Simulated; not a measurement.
# Optical spectrum of PbF2 (Fluorocronite), level by level

Settings are changed, step by step, from a base run on PbF2 (Fluorocronite). The cell comes from an older database entry, whose edges can differ from later determinations, mostly by under a per cent.

Method: DFT, PBE, plane-wave PAW, default files, scalar-relativistic, independent-particle optical response without local fields.

The database entry behind the starting cell differs from later determinations by our own check (0.1 to 0.3 % short, probably kX units), so it need not match the best structure at ambient conditions.

In doubt: masses and optical values from hybrid runs of this build are listed as unsure, which bears on optical spectra.

## Step 1: The starting structure

Symmetry: Fm-3m, No. 225, cubic system. The conventional cell has a = 5.927 Å, b = 5.927 Å, c = 5.927 Å, α = 90.00°, β = 90.00°, γ = 90.00°. Nearest to Pb lie 8 F at 2.57 Å. Nearest to F lie 4 Pb at 2.57 Å. Farther neighbours and most contacts between anions are not listed.

Structure file:

```cif
data_structure
_symmetry_space_group_name_H-M 'Fm-3m'
_symmetry_Int_Tables_number 225
_cell_length_a 5.9273
_cell_length_b 5.9273
_cell_length_c 5.9273
_cell_angle_alpha 90.000
_cell_angle_beta 90.000
_cell_angle_gamma 90.000
_cell_volume 208.25
loop_
_atom_site_label
_atom_site_type_symbol
_atom_site_symmetry_multiplicity
_atom_site_Wyckoff_symbol
_atom_site_fract_x
_atom_site_fract_y
_atom_site_fract_z
_atom_site_occupancy
Pb1 Pb 4 a 0.00000 0.00000 0.00000 1
F1 F 8 c 0.25000 0.25000 0.75000 1
```

## Step 2: Spectrum

With the density converged, the vertical transitions are summed over the zone.

input.yaml

```yaml
crystal:
  lattice:
    - [0.0, 2.96366, 2.96366]
    - [2.96366, 0.0, 2.96366]
    - [2.96366, 2.96366, 0.0]
  atoms:
    - { symbol: Pb, position: [0.0, 0.0, 0.0] }
    - { symbol: F, position: [0.75, 0.75, 0.75] }
    - { symbol: F, position: [0.25, 0.25, 0.25] }
kpoints:
  mp_grid: { grid: [7, 7, 7] }
scf:
  occupations: { method: fixed }
hamiltonian:
  xc: pbe
  pseudopotentials: { kind: paw }
output:
  optics:
    e_range: [0, 20]
    de: 0.05
    sigma: 0.1
    nscf_kmesh: { grid: [8, 8, 8] }
    bands: { spectra_wanted_up_to: 20 }
```

Run with:

```
$ dft run input.yaml --threads 4 --pin off --max-ram 8192MiB --backend cpu --events-out ev --progress --plain --runs-dir out
```

Numbers of over 12 decimals in the logs are rounded to 6 here.

The program printed:

```text
[...]
Crystal: 3 atoms, lattice volume = 52.061 Å³
Basis set: ecut = 420 eV, 965 PW (Γ)
Bands: 18, of which v1, the nominal top of the filled ones, is band 14 counted from 1 (13 counted from 0)
[...]
Space group: Fm-3m (ITA 225), of the structure as read, at distance tolerance 3.7e-5 Å
k-points: 20 of 343
[...]
preconditioner: auto → none  [insulator: Δε(μ)=4.460 eV  Ē_g=17.170 eV  n_scr=14 (ndim 8)  ℏωp=27.2 eV  f_vac=0.132  ε∞_Penn≈3.5]
[...]
SCF 1 converged in 9 iterations: F = -13524.695762 eV  dr2 = 2.89e-12
[...]
SCF converged after 9 iterations
Free energy (F): -13524.695762 eV
[...]
Fermi energy:    5.019579 eV
[...]
(head of the table of spectra)
# eps_inf(xx yy zz) = 3.723231 3.723231 3.723231
# eps_inf_bands = all
# eps_inf_summed_bands(xx yy zz) = 3.615832 3.615832 3.615832
# eps_inf_completed(xx yy zz) = 3.723231 3.723231 3.723231
# k_sum = mesh_cells
# eps2_relative_error = 0.0011
# eps_inf_relative_error = 0.0039
# f_sum_n_eff(xx yy zz) = 18.403004 18.403004 18.403004 of n_electrons = 28.000000
# f_sum_n_eff_momentum_only(xx yy zz) = 11.701416 11.701416 11.701416
# n_bands = 39
# n_bands_set_by = photon_energy
# valid_up_to_ev = 32.476400
# evaluated_top_ev = 56.750000
# all_electron_strengths = true
# band_completion = completed
# lanczos_steps = 7
# wanted_up_to_ev = 20.000000
# change_inside_cells = 0.0008 (estimated)
```

Run time: 6 s. Hardware: 4 threads of Intel Xeon Platinum 8259CL at 2.50GHz (Skylake/Cascade Lake), shared host; peak memory 0.84 GiB.

Numbers from this step:

| Item | Value |
| --- | --- |
| electronic dielectric constant ε∞, mean over x, y and z (by symmetry where fewer were run) | 3.723 |
| absorption onset, first axis (α over 10⁴ cm⁻¹, or the direct gap if that lies higher) | 4.565 eV |
| main peak of Im epsilon, first axis | 7.835 eV |
| least direct gap on the mesh | 4.565 eV |
| bands summed | 39 |
| spectra valid up to | 32.48 eV |
| program's estimate of the k-sum error in Im epsilon | 0.11 % |
| electrons in the f-sum | 18.40 |

The Im ε, any direction has structure finer than the step of the table below, so its rows give means over 0.5 eV, whole bins alone (the curve runs from 0 to 20 eV). Peaks (eV: height): 5.40: 7.42, 7.15: 6.57, 7.85: 8.07, 9.45: 5.26, 10.95: 2.76, 13.10: 1.79, 19.60: 1.71.

Im ε, any direction against photon energy; means over each step:

photon energy (eV), Im ε, any direction and a bar:
```
      4.0       0.00 
      4.5       0.25 #
      5.0       2.33 ###########
      5.5       6.26 ##############################
      6.0       2.49 ############
      6.5       3.51 #################
      7.0       5.22 #########################
      7.5       4.21 ####################
      8.0       6.11 #############################
      8.5       2.49 ############
      9.0       1.85 #########
      9.5       4.32 #####################
     10.0       1.83 #########
     10.5       1.48 #######
     11.0       2.21 ###########
     11.5       1.16 ######
     12.0       0.75 ####
     12.5       0.81 ####
     13.0       1.60 ########
     13.5       1.19 ######
     14.0       1.04 #####
     14.5       0.43 ##
     15.0       0.30 #
     15.5       0.25 #
     16.0       0.71 ###
     16.5       1.23 ######
     17.0       1.52 #######
     17.5       1.47 #######
     18.0       1.26 ######
     18.5       1.19 ######
     19.0       1.31 ######
     19.5       1.56 #######
```

## Step 3: Base functional on a coarse mesh, 7×7×7

A hybrid is affordable only on a coarse mesh and without interpolation, so the base functional is run as a yardstick in that way too.

input.yaml, the sections that differ from step 2:

```yaml
kpoints:
  mp_grid: { grid: [5, 5, 5] }
scf:
  occupations: { method: fixed }
  n_extra_bands: 14
output:
  optics:
    e_range: [0, 12]
    de: 0.05
    sigma: 0.2
    nscf_kmesh: { grid: [7, 7, 7] }
    kdotp_interpolation: "off"
    bands: scf
# crystal, hamiltonian: as in step 2
```

The program printed:

```text
[...]
Crystal: 3 atoms, lattice volume = 52.061 Å³
Basis set: ecut = 420 eV, 965 PW (Γ)
Bands: 28, of which v1, the nominal top of the filled ones, is band 14 counted from 1 (13 counted from 0)
[...]
k-points: 10 of 125
[...]
SCF 1 converged in 7 iterations: F = -13524.695912 eV  dr2 = 3.51e-12
[...]
SCF converged after 7 iterations
Free energy (F): -13524.695912 eV
[...]
Fermi energy:    4.984244 eV
[...]
(head of the table of spectra)
# eps_inf(xx yy zz) = 3.507260 3.507260 3.507260
# eps_inf_bands = summed_by_request
# eps_inf_summed_bands(xx yy zz) = 3.507260 3.507260 3.507260
# k_sum = mesh_points (output.optics.kdotp_interpolation: off)
# eps_inf_relative_error = 0.0161
# f_sum_n_eff(xx yy zz) = 12.414827 12.414827 12.414827 of n_electrons = 28.000000
# f_sum_n_eff_momentum_only(xx yy zz) = 8.889062 8.889062 8.889062
# n_bands = 28
# valid_up_to_ev = 22.366014
# evaluated_top_ev = 47.200000
# all_electron_strengths = true
```

It took 1.5 s on 4 threads; peak memory 0.51 GiB.

Numbers from this step:

| Item | Value |
| --- | --- |
| electronic dielectric constant ε∞, mean over x, y and z (by symmetry where fewer were run) | 3.507 |
| least direct gap on the mesh | 4.677 eV |
| bands summed | 28 |
| spectra valid up to | 22.37 eV |
| electrons in the f-sum | 12.41 |

The sum runs over mesh points 0.26 Å⁻¹ apart with no interpolation, so peaks are partly noise of the mesh and static values carry its error.

The runs together. The Im ε by photon energy; read off at these points:

| photon energy (eV) | base run | base functional on a coarse mesh, 7×7×7 |
| --- | --- | --- |
| 4.0 | 0 | 0 |
| 5.0 | 1.82 | 2.32 |
| 5.4 | 7.42 | 5.92 |
| 5.5 | 6.92 | 6.44 |
| 6.0 | 1.83 | 2.09 |
| 7.0 | 5.14 | 3.76 |
| 7.2 | 6.19 | 5.93 |
| 7.8 | 7.90 | 5.93 |
| 8.0 | 5.76 | 5.45 |
| 9.0 | 1.78 | 1.59 |
| 9.4 | 5.16 | 4.51 |
| 10.0 | 1.58 | 1.88 |
| 11.0 | 2.74 | 2.52 |
| 12.0 | 0.747 | 0.775 |
| 13.0 | 1.72 | - |
| 14.0 | 1.19 | - |
| 15.0 | 0.302 | - |
| 16.0 | 0.758 | - |
| 17.0 | 1.52 | - |
| 18.0 | 1.25 | - |
| 19.0 | 1.35 | - |
| 20.0 | 0.971 | - |

ε∞ goes from 3.72 to 3.51 and the least direct gap goes from 4.57 to 4.68 eV, in 26 % of the base run's time. The lines are 0.2 eV wide here and 0.1 eV there, which moves peaks by itself. This run lacks the estimate for the higher bands; the summed bands alone gave 3.62 in the other.

## Step 4: Hybrid HSE06

With a share of exact exchange the empty bands move up; the electron-hole attraction is still left out at this level.

This step: DFT, HSE06, plane-wave PAW, default files, scalar-relativistic, independent-particle optical response without local fields.

input.yaml: that of step 3 with these lines changed.

```diff
@@ -15,3 +15,3 @@
 hamiltonian:
-  xc: pbe
+  xc: hse06
   pseudopotentials: { kind: paw }
@@ -23,3 +23,2 @@
     nscf_kmesh: { grid: [7, 7, 7] }
-    kdotp_interpolation: "off"
     bands: scf
```

The program printed:

```text
[...]
Crystal: 3 atoms, lattice volume = 52.061 Å³
Basis set: ecut = 420 eV, 965 PW (Γ)
Bands: 28, of which v1, the nominal top of the filled ones, is band 14 counted from 1 (13 counted from 0)
[...]
k-points: 10 of 125
[...]
SCF 3 converged in 6 iterations: F = -13527.727899 eV  dr2 = 5.60e-13
[...]
SCF 4 converged in 3 iterations: F = -13527.727899 eV  dr2 = 4.70e-12
[...]
Free energy (F): -13527.727899 eV
[...]
Fermi energy:    4.040024 eV
[...]
(head of the table of spectra)
# eps_inf(xx yy zz) = 2.914800 2.914800 2.914800
# eps_inf_bands = summed_by_request
# eps_inf_summed_bands(xx yy zz) = 2.914800 2.914800 2.914800
# k_sum = mesh_points (a hybrid's exchange is known at the k-points alone)
# f_sum_n_eff(xx yy zz) = 13.380291 13.380291 13.380291 of n_electrons = 28.000000
# f_sum_n_eff_momentum_only(xx yy zz) = 7.794660 7.794660 7.794660
# n_bands = 28
# valid_up_to_ev = 19.675620
# evaluated_top_ev = 51.100000
# all_electron_strengths = true
```

Elapsed: 6.9 min, on 4 threads; peak memory 1.4 GiB; 26 min of CPU time.

Numbers from this step:

| Property | Result |
| --- | --- |
| electronic dielectric constant ε∞, mean over x, y and z (by symmetry where fewer were run) | 2.915 |
| least direct gap on the mesh | 5.984 eV |
| spectra valid up to | 19.68 eV |
| electrons in the f-sum | 13.38 |

The sum runs over mesh points 0.26 Å⁻¹ apart with no interpolation, so peaks are partly noise of the mesh and static values carry its error.

The Im ε has structure finer than the step of the table below, so its rows give means over 0.25 eV, whole bins alone (the curve runs from 0 to 12 eV). Peaks (eV: height): yardstick 5.500: 6.44, 6.650: 4.78, 7.200: 5.93, 7.800: 5.93, 9.450: 4.55, 11.000: 2.52; hybrid HSE06 6.850: 5.58, 9.200: 7.40, 11.550: 4.56.

The runs together. Im ε against photon energy; means over each step:

```csv
photon energy (eV),yardstick,hybrid HSE06
4.00,3.4e-5,0
4.25,0.00961,0
4.50,0.230,0
4.75,0.903,0
5.00,2.46,0
5.25,4.99,0
5.50,6.19,0.00321
5.75,4.37,0.128
6.00,2.26,0.679
6.25,2.67,1.50
6.50,4.12,3.82
6.75,4.23,5.16
7.00,4.03,4.95
7.25,5.58,2.44
7.50,4.80,1.21
7.75,5.67,1.78
8.00,5.45,1.96
8.25,4.45,3.11
8.50,2.76,3.25
8.75,1.45,3.16
9.00,1.70,5.48
9.25,3.56,7.13
9.50,4.25,5.20
9.75,2.80,2.83
10.00,1.97,2.18
10.25,1.96,2.43
10.50,1.20,1.91
10.75,1.74,1.25
11.00,2.43,1.13
11.25,1.58,2.76
11.50,0.993,4.30
11.75,1.27,3.35
```

Against “base functional on a coarse mesh, 7×7×7”: ε∞ goes from 3.51 to 2.91 and the least direct gap goes from 4.68 to 5.98 eV, at 267 times that run's time.

## Step 5: Functional LDA

The cell stays as it is, so only the potential changes with the functional.

This step: DFT, LDA, plane-wave PAW, default files, scalar-relativistic, independent-particle optical response without local fields.

input.yaml

```yaml
crystal:
  lattice:
    - [0.0, 2.96366, 2.96366]
    - [2.96366, 0.0, 2.96366]
    - [2.96366, 2.96366, 0.0]
  atoms:
    - { symbol: Pb, position: [0.0, 0.0, 0.0] }
    - { symbol: F, position: [0.75, 0.75, 0.75] }
    - { symbol: F, position: [0.25, 0.25, 0.25] }
kpoints:
  mp_grid: { grid: [7, 7, 7] }
scf:
  occupations: { method: fixed }
hamiltonian:
  xc: lda
  pseudopotentials: { kind: paw }
output:
  optics:
    e_range: [0, 20]
    de: 0.05
    sigma: 0.1
    nscf_kmesh: { grid: [8, 8, 8] }
    bands: { spectra_wanted_up_to: 20 }
```

The program printed:

```text
[...]
Crystal: 3 atoms, lattice volume = 52.061 Å³
Basis set: ecut = 420 eV, 965 PW (Γ)
Bands: 18, of which v1, the nominal top of the filled ones, is band 14 counted from 1 (13 counted from 0)
[...]
k-points: 20 of 343
[...]
SCF 1 converged in 8 iterations: F = -13191.220942 eV  dr2 = 5.59e-12
[...]
SCF converged after 8 iterations
Free energy (F): -13191.220942 eV
[...]
Fermi energy:    4.534631 eV
[...]
(head of the table of spectra)
# eps_inf(xx yy zz) = 3.849812 3.849812 3.849812
# eps_inf_bands = all
# eps_inf_summed_bands(xx yy zz) = 3.741794 3.741794 3.741794
# eps_inf_completed(xx yy zz) = 3.849812 3.849812 3.849812
# k_sum = mesh_cells
# eps2_relative_error = 0.0011
# eps_inf_relative_error = 0.0038
# f_sum_n_eff(xx yy zz) = 18.362741 18.362741 18.362741 of n_electrons = 28.000000
# f_sum_n_eff_momentum_only(xx yy zz) = 11.775630 11.775630 11.775630
# n_bands = 39
# n_bands_set_by = photon_energy
# valid_up_to_ev = 32.324110
# evaluated_top_ev = 56.200000
# all_electron_strengths = true
# band_completion = completed
# lanczos_steps = 8
# wanted_up_to_ev = 20.000000
# change_inside_cells = 0.0008 (estimated)
```

The job ended after 6.4 s (4 threads; peak memory 0.84 GiB).

Read-outs, printed or worked out from the files:

- electronic dielectric constant ε∞, mean over x, y and z (by symmetry where fewer were run): 3.850
- absorption onset, first axis (α over 10⁴ cm⁻¹, or the direct gap if that lies higher): 4.420 eV
- main peak of Im epsilon, first axis: 7.690 eV
- least direct gap on the mesh: 4.420 eV
- bands summed: 39
- spectra valid up to: 32.32 eV
- electrons in the f-sum: 18.36

The Im ε has structure finer than the step of the table below, so its rows give means over 1 eV, whole bins alone (the curve runs from 0 to 20 eV). Peaks (eV: height): base run 5.4: 7.42, 7.2: 6.57, 7.8: 8.07, 9.4: 5.26, 10.9: 2.76, 13.1: 1.79, 19.6: 1.71; functional LDA 5.2: 7.54, 7.0: 6.67, 7.7: 7.94, 9.2: 5.52, 10.8: 2.70, 12.8: 1.75, 19.2: 1.83.

The runs together. Table of Im ε by photon energy; means over each step:

| photon energy (eV) | base run | functional LDA |
| --- | --- | --- |
| 3 | 0 | 0 |
| 4 | 0.00272 | 0.0467 |
| 5 | 3.00 | 4.08 |
| 6 | 3.48 | 3.16 |
| 7 | 4.60 | 4.63 |
| 8 | 4.92 | 4.77 |
| 9 | 2.50 | 3.11 |
| 10 | 2.37 | 1.97 |
| 11 | 1.76 | 1.72 |
| 12 | 0.776 | 0.818 |
| 13 | 1.37 | 1.42 |
| 14 | 0.918 | 0.842 |
| 15 | 0.302 | 0.275 |
| 16 | 0.691 | 1.02 |
| 17 | 1.48 | 1.53 |
| 18 | 1.30 | 1.28 |
| 19 | 1.31 | 1.52 |

ε∞ goes from 3.72 to 3.85, the least direct gap goes from 4.57 to 4.42 eV, the onset goes from 4.57 to 4.42 eV and the main peak goes from 7.84 to 7.69 eV, at about the same cost.

(Part 1 of 2 ends here.)

[Logs are printed without paths, hosts, clocks, repeated set-up lines and the standing remarks that a program may print on its own settings, such as how far it seeks lower states.]

[Hosts, paths, dates, database ids (printed as entryN), source tags and the programs' standing remarks are cut or masked in the printed files.]
